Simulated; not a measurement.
# Magnetic state of EuCo2P2 from several starts, part 2 of 2

A self-consistent run ends on one state, which hangs on the start. Several orders of EuCo2P2 are therefore started and their energies compared.

Plane-wave spin-polarised DFT; first run at LDA with U = 3.6 eV on Eu f; each input names its own settings.

So far. Step 2 (Start 1: ferro +++): The run ends ferromagnetic, with moments up to 6.81 μB; some typed moments fell under 0.15 μB. Step 3 (Start 2: ferri ++−): The run ends ferromagnetic, with moments up to 6.81 μB; some typed moments fell under 0.15 μB.

In doubt: couplings from runs with rigid moments are approximate, which bears on exchange couplings and what follows from them.

### 5. Start 4: antiferro q=(0,1/2,0) +−+−+−

Level of this step: LDA with U = 3.6 eV on Eu f; plane-wave spin-polarised DFT, collinear, default PAW files, self-consistent single point.

The cell is doubled to 10 atoms to hold this order.

input.yaml reads:

```yaml
crystal:
  lattice:
    - [-1.8907567861, 1.8907567861, 5.4349555715]
    - [3.7815135722, -3.7815135722, 10.869911143]
    - [1.8907567861, 1.8907567861, -5.4349555715]
  atoms:
    - { symbol: Eu, position: [0.0, 0.0, 0.0], spin: 7.0 }
    - { symbol: Eu, position: [0.0, 0.5, 0.0], spin: -7.0 }
    - { symbol: Co, position: [0.75, 0.125, 0.5], spin: 2.0 }
    - { symbol: Co, position: [0.75, 0.625, 0.5], spin: -2.0 }
    - { symbol: Co, position: [0.25, 0.375, 0.5], spin: 2.0 }
    - { symbol: Co, position: [0.25, 0.875, 0.5], spin: -2.0 }
    - { symbol: P, position: [0.64789882, 0.32394941, 0.0] }
    - { symbol: P, position: [0.64789882, 0.82394941, 0.0] }
    - { symbol: P, position: [0.35210118, 0.17605059, 0.0] }
    - { symbol: P, position: [0.35210118, 0.67605059, 0.0] }
magnetization:
  spin_polarized: true
kpoints:
  mp_grid: { grid: [14, 7, 14] }
hamiltonian:
  xc: lda
  hubbard:
    sites: [{ species: Eu, l: f, u_eff: 3.6 }]
    projectors: ortho-atomic
scf:
  occupations: { method: fermi_dirac, width: 0.15 }
checkpoint:
  write: ground.run
  compress: false
  write_wavefunctions: false
  write_every: 100000
```

Run with:

```console
> dft run input.yaml --threads 4 --pin off --max-ram 8192MiB --backend cpu --events-out ev --progress --plain --runs-dir out
```

Numbers of over 12 decimals in the logs are rounded to 6 here.

Log:

```text
basis.fft_grid_basis auto: the FFT boxes are laid along the combinations [[1, 0, 1], [0, 1, 2], [0, 0, 1]] of the cell's own vectors, 3.782, 7.563 and 6.057 Å long. The dense box has 27×54×45 points. Along the cell's own vectors, as sized, it would have 45×81×45, 2.50 times as many. basis.fft_grid_basis: typed keeps the cell's own vectors: state it where this run's energies or levels are differenced outside the engine with another run's, or held beside a run that keeps those vectors.
[...]
SCF iter   3: F=—  HF=-40295.313727 eV  |F-HF|=—  |Δ(HF+E_count)|=   4.47e-1  Δρ=5.08e-2 (↑4.99e-2 ↓5.08e-2)  dr2=5.36e0  dr2_m=3.03e0  M=-0.088 μB ∫|m|=16.528 μB  β_m=0.29  ethr=3.24e-3  ⟨swp⟩=4.8  Hψ=168351  notcnv=0  defer=8
SCF iter   4: F=—  HF=-40295.623007 eV  |F-HF|=—  |Δ(HF+E_count)|=   3.09e-1  Δρ=3.41e-2 (↑3.41e-2 ↓3.28e-2)  dr2=1.31e0  dr2_m=1.12e0  M=-0.013 μB ∫|m|=16.305 μB  β_m=0.54  ethr=3.24e-3  ⟨swp⟩=4.3  Hψ=141920  notcnv=0  defer=43
SCF iter   5: F=—  HF=-40296.379540 eV  |F-HF|=—  |Δ(HF+E_count)|=   7.57e-1  Δρ=4.83e-2 (↑4.83e-2 ↓4.79e-2)  dr2=1.10e1  dr2_m=2.46e-1  M=-0.018 μB ∫|m|=15.293 μB  β_m=0.34  ethr=1.08e-3  ⟨swp⟩=5.7  Hψ=199447  notcnv=0  defer=22  recentre
```

It took 5 min on 4 threads of Arm Neoverse V2, shared host; peak memory 5.9 GiB.

Residual by cycle:

cycle, log10 residual and a bar:
```
        1        1.4 ##############################
        2        0.6 ###########
        3        0.7 ###############
        4        0.1 
        5        1.0 ######################
```

The run was cut off at its time limit.

After 5 cycles the residual stands at 11.

### 6. Start 5: antiferro q=(0,1/2,0) +−−++−

This order needs a doubled cell of 10 atoms.

input.yaml: that of step 5 with these lines changed.

```diff
@@ -8,4 +8,4 @@
     - { symbol: Eu, position: [0.0, 0.5, 0.0], spin: -7.0 }
-    - { symbol: Co, position: [0.75, 0.125, 0.5], spin: 2.0 }
-    - { symbol: Co, position: [0.75, 0.625, 0.5], spin: -2.0 }
+    - { symbol: Co, position: [0.75, 0.125, 0.5], spin: -2.0 }
+    - { symbol: Co, position: [0.75, 0.625, 0.5], spin: 2.0 }
     - { symbol: Co, position: [0.25, 0.375, 0.5], spin: 2.0 }
```

Log:

```text
basis.fft_grid_basis auto: the FFT boxes are laid along the combinations [[1, 0, 1], [0, 1, 2], [0, 0, 1]] of the cell's own vectors, 3.782, 7.563 and 6.057 Å long. The dense box has 27×54×45 points. Along the cell's own vectors, as sized, it would have 45×81×45, 2.50 times as many. basis.fft_grid_basis: typed keeps the cell's own vectors: state it where this run's energies or levels are differenced outside the engine with another run's, or held beside a run that keeps those vectors.
[...]
SCF iter   7: F=—  HF=-40295.695096 eV  |F-HF|=—  |Δ(HF+E_count)|=   1.74e-1  Δρ=1.80e-2 (↑1.80e-2 ↓1.15e-2)  dr2=9.01e-1  dr2_m=1.76e-1  M=-0.086 μB ∫|m|=14.759 μB  β_m=0.71  ethr=5.17e-4  ⟨swp⟩=2.6  Hψ=79711  notcnv=0  defer=9
SCF iter   8: F=—  HF=-40295.822164 eV  |F-HF|=—  |Δ(HF+E_count)|=   1.27e-1  Δρ=1.71e-2 (↑1.71e-2 ↓1.07e-2)  dr2=9.50e-1  dr2_m=1.03e-1  M=-0.043 μB ∫|m|=14.441 μB  β_m=0.62  ethr=5.17e-4  ⟨swp⟩=2.0  Hψ=71420  notcnv=0  defer=3
SCF iter   9: F=—  HF=-40295.828751 eV  |F-HF|=—  |Δ(HF+E_count)|=   6.59e-3  Δρ=1.29e-2 (↑1.29e-2 ↓1.23e-2)  dr2=6.17e-1  dr2_m=9.89e-2  M=-0.042 μB ∫|m|=14.413 μB  β_m=0.59  ethr=5.17e-4  ⟨swp⟩=1.5  Hψ=71468  notcnv=0  defer=13
```

Run time: 5 min. Hardware: 4 threads; peak memory 6.1 GiB.

Residual by cycle:

cycle, log10 residual and a bar from the least value:
```
        1        1.4 ##############################
        2        0.9 #####################
        3        0.7 #################
        4        1.3 #############################
        5        0.1 ######
        6       -0.2 
        7        0.0 ###
        8        0.0 ####
        9       -0.2
```

The run was cut off at its time limit.

After 9 cycles the residual stands at 0.62.

### 7. Ranking

Lowest of the starts tried; no proof of the ground state; magnetic atoms are those with over 0.25 μB in the lowest state with moments; «order kept» is no where a typed moment turned over or fell under 0.15 μB. Ranking, by row:

| typed order | final state | order kept | energy over the lowest (meV an atom) | energy (meV a magnetic atom) | largest moment (μB) | net moment (μB a cell) | atoms |
| --- | --- | --- | --- | --- | --- | --- | --- |
| ferri ++- | ferromagnetic | no | 0 | 0 | 6.81 | 7.195 | 5 |
| ferro +++ | ferromagnetic | no | 0 | 0 | 6.81 | 7.195 | 5 |

### 8. What came out

```yaml
lowest_of_the_finished_runs: ferromagnetic (typed ferri ++−)
largest_site_moment_in_that_state: 6.81 μB
net_moment_a_cell_in_that_state: 7.2 μB
```

What this shows: Of the runs that finished, the ferromagnetic state from the start «ferri ++−» lies lowest, with moments up to 6.81 μB. A coupling run on the lowest state with moments reads a negative rotation (-3.4 meV a cell at q = (-0.50, -0.50, -0.50) of its cell, a point of a coarse mesh), so another order, collinear or not, may lie lower; for orders in the ranking the self-consistent energies outweigh this reading. Not in the ranking, since the run did not finish: «antiferro q=(1/2,1/2,1/2) +−+−−+», «antiferro q=(0,1/2,0) +−+−+−» and «antiferro q=(0,1/2,0) +−−++−». When it was cut, «antiferro q=(1/2,1/2,1/2) +−+−−+» had a Harris–Foulkes energy 0.49 meV an atom below the lowest ranked state, so the ranking may miss the ground state.

Caveats: Only free energies at a smearing of 0.15 eV are compared; with states at the Fermi level the differences shift at zero width. Only 1 distinct collinear end states were compared; further patterns, canted and longer-period orders are not in the ranking. Computed site moments are spin alone, inside a sphere; measured ones hold the orbital part as well. The cell is a computed entry of a database, at its computed volume; whether it is the phase that this substance takes at low temperature was not checked, so the results belong to this structure alone. The 4f shell is half filled, so it carries no orbital moment to first order.

Comparison with the measured values:

| quantity | measured | LDA with U = 3.6 eV on Eu f |
| --- | --- | --- |
| moment (Eu) (μB) | 6.9 | 6.81 (-1.3 %) |

Measured values from arxiv:1706.06886 (2017).

Verdict: The moment is off by -1.3 %. No cell relaxation is part of this session.

[Logs and program files are shortened in this print: banners, set-up blocks, solver, clock and traceback lines can be left out without a mark of their own.]

[Logs are printed without paths, hosts, clocks, repeated set-up lines and the standing remarks that a program may print on its own settings, such as how far it seeks lower states.]

[Hosts, paths, dates, database ids (printed as entryN), source tags and the programs' standing remarks are cut or masked in the printed files.]

[Where a cell is said to come from a database of computed structures, the database is the Materials Project.]
